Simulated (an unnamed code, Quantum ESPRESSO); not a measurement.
# AlN (Fm-3m): from the cell to the phonon bands, part 2 of 2

Aim: the phonon dispersion of AlN (Fm-3m), checked by a second program.

Quantum ESPRESSO 7.5; DFT LDA, scalar-relativistic, plane waves, GBRV ultrasoft pseudopotentials.

So far. Step 9 (Modes with the sum rule): The rule moves no optical mode by more than 0.1 cm⁻¹. Step 12 (Modes along a direction of q (1 0 0)): The field moves one mode, from 476 to 891 cm⁻¹; the others stay. The relaxed cell has a = 4.018 Å (conventional setting).

**13. The dispersion under another sum rule (asr no) (continued)**

Matdyn.x, sum rule no. The phonon branches at the labelled points (cm⁻¹):

```
    point  branch 1  branch 2  branch 3  branch 4  branch 5  branch 6
        Γ        -6        -6        -6       476       476       891
  halfway       272       272       390       533       533       788
        X       332       332       476       579       579       729
  halfway       335       370       469       569       609       724
        U       338       447       449       542       668       705
jump to K       338       447       449       542       668       705
  halfway       237       325       449       466       555       814
        Γ        -6        -6        -6       476       476       891
  halfway       220       220       434       475       475       858
        L       310       310       458       458       686       762
  halfway       330       370       514       549       617       737
        W       397       425       425       607       671       671
  halfway       367       369       463       593       607       717
        X       332       332       476       579       579       729
```

At the labelled points the branches move by no more than 6.5 cm⁻¹.

**14. A second program**

The same cell goes through another code, with its own cutoff. The potentials differ. Its k mesh is centred on Γ.

This step: DFT LDA, scalar-relativistic, plane waves, PseudoDojo norm-conserving pseudopotentials (unnamed code).

input.yaml reads:

```yaml
crystal:
  lattice:
    - [-2.008779935, 0.0, 2.008779935]
    - [0.0, 2.008779935, 2.008779935]
    - [-2.008779935, 2.008779935, 0.0]
  atoms:
    - { symbol: Al, position: [0.5, 0.5, 0.5] }
    - { symbol: "N", position: [0.0, 0.0, 0.0] }
kpoints:
  mp_grid: { grid: [8, 8, 8] }
hamiltonian:
  xc: lda
  pseudopotentials: { kind: nc, accuracy: standard }
scf:
  occupations: { method: fixed }
output:
  eigenvalues: true
phonons:
  method: dfpt
  dielectric: true
  rigid_motions: translations
  qmesh: [4, 4, 4]
  temperatures: { t_max: 1000, t_step: 50 }
  qpath:
    path:
      - [[0.0, 0.0, 0.0], [0.0, 0.5, 0.5], [0.0, 0.625, 0.375]]
      - [[-0.375, 0.375, 0.0], [0.0, 0.0, 0.0], [0.0, 0.5, 0.0], [-0.25, 0.5, 0.25], [0.0, 0.5, 0.5]]
    npoints: 12
```

The run is started by

```bash
$ dft run input.yaml --threads 2 --pin off --max-ram 4096MiB --backend cpu --events-out ev --progress --plain --runs-dir out
```

The job ended after 67 s (2 threads of Arm Neoverse V2, shared host; peak memory 0.82 GiB).

This step gave:

- gap on the k-mesh: 4.666 eV
- sum-rule residual before enforcement: 3.15e-4 eV/Å²
- miss of the charge sum rule: 5.35e-5 e
- estimated error of the dielectric tensor: 0.01226
- estimated error of the Born charges: 0.009231 e
- lowest frequency on the path: 0 cm⁻¹
- mean frequency: 495 cm⁻¹
- Debye temperature (second moment): 968 K
- logarithmic mean frequency: 466.1 cm⁻¹
- highest optical zone-centre mode (no LO-TO term): 470.7 cm⁻¹
- lowest optical zone-centre mode: 470.7 cm⁻¹
- mean high-frequency dielectric constant: 4.985
- largest Born charge in size (third of the trace): 2.936 e
- mean static dielectric constant: 17.79

Transverse modes. Lines of the infrared spectrum (strongest = 100):

```
position (cm⁻¹)  label  IR intensity ((D/Å)²/amu), degenerate modes summed, relative
            471    T1u                                                           100
```

**15. The two compared: QE GBRV and the unnamed code, PseudoDojo**

Numbers from this step:

* root-mean-square difference: 3.67 cm⁻¹
* largest difference: 7.24 cm⁻¹
* root-mean-square difference on the path: 3.3 cm⁻¹
* largest difference on the path: 7.5 cm⁻¹

The 12 of 45 modes that differ most. Frequencies side by side:

```
q (reciprocal lattice)  mode  QE GBRV (cm⁻¹)  unnamed, PseudoDojo (cm⁻¹)
                 0 0 0     4           476.5                      470.7
                 0 0 0     5           476.5                      470.7
                 0 0 0     6           476.5                      470.7
              0 0 0.25     4             475                      469.7
              0 0 0.25     5             475                      469.7
              0 0 -0.5     3           458.4                      453.9
           0 0.25 0.25     3           390.3                        383
           0 0.25 0.25     4           532.9                      527.8
           0 0.25 0.25     5           532.9                      527.8
           0 0.25 -0.5     3           518.9                        513
          0 0.25 -0.25     1           293.6                        289
          0 0.25 -0.25     4           510.5                      505.1
```

The two runs side by side. Further quantities:

```
                                                                               quantity  QE GBRV  unnamed, PseudoDojo
                                                                                mean ε∞    5.109               4.985
largest Born charge in size (e; the first before, the second after the charge sum rule)    2.973               2.935
```

At the solved wavevectors the largest difference (acoustic modes at Γ apart) is 0.8 % of the highest mode; ε∞ differs by 2.5 %.

**16. Outcome**

```yaml
space_group_after_relaxation: Fm-3m
volume_per_atom: 8.11 Å³
gap_on_the_k_mesh: 4.57 eV
highest_optical_zone_centre_mode_no_lo_to_term: 476.5 cm⁻¹
highest_mode_moved_by_the_lo_to_term: 891.1 cm⁻¹
mean_high_frequency_dielectric_constant: 5.11
largest_born_charge_in_size_third_of_the_trace: 2.97 e
mean_static_dielectric_constant: 17.9
q_mesh: 4×4×4
lowest_mode_on_the_q_mesh_acoustic_ones_at_the_zone_centre_apart: 219.5 cm⁻¹
zero_point_energy_per_atom: 92.6 meV
heat_capacity_at_300_k: 15.9 J/(mol atoms K)
vibrational_entropy_at_300_k: 10.1 J/(mol atoms K)
imaginary_modes_on_the_q_mesh: none
largest_difference_from_dft_pseudodojo: 7.24 cm⁻¹
```

AlN (Fm-3m) is dynamically stable on the 4×4×4 mesh; its spectrum reaches 891 cm⁻¹. At the LDA level the optical modes of AlN (Fm-3m) at the zone centre (no LO-TO term) lie at 477 cm⁻¹. Along the directions run, the highest mode that the macroscopic field moves lies at 891 cm⁻¹. Lattice motion raises the mean dielectric constant from 5.109 to 17.87. The Born charge of Al is 2.960 e against a formal charge of +3, close to the ionic value. The Lyddane-Sachs-Teller relation holds: (ωLO/ωTO)² is 3.50 and ε₀/ε∞ is 3.50. QE GBRV and the unnamed code, PseudoDojo differ by 3.7 cm⁻¹ in the root mean square and by 7.2 cm⁻¹ at most, 0.8 % of the highest mode compared (acoustic modes at Γ left out; ph.x's values are those before the sum rule); the two use different potentials, and the cell was not relaxed for the second set. These are harmonic frequencies at zero temperature: anharmonic shifts and linewidths and thermal expansion are left out. The LDA runs differ in the fit of the correlation energy, Perdew-Zunger in some and Perdew-Wang in others. The structure comes from a database and need not be the phase that is stable at ambient conditions.

[Host names and launcher messages were left out of these logs when they were recorded.]

[Logs are printed without paths, hosts, clocks, repeated set-up lines and the standing remarks that a program may print on its own settings, such as how far it seeks lower states.]

[Hosts, paths, dates, database ids (printed as entryN), source tags and the programs' standing remarks are cut or masked in the printed files.]
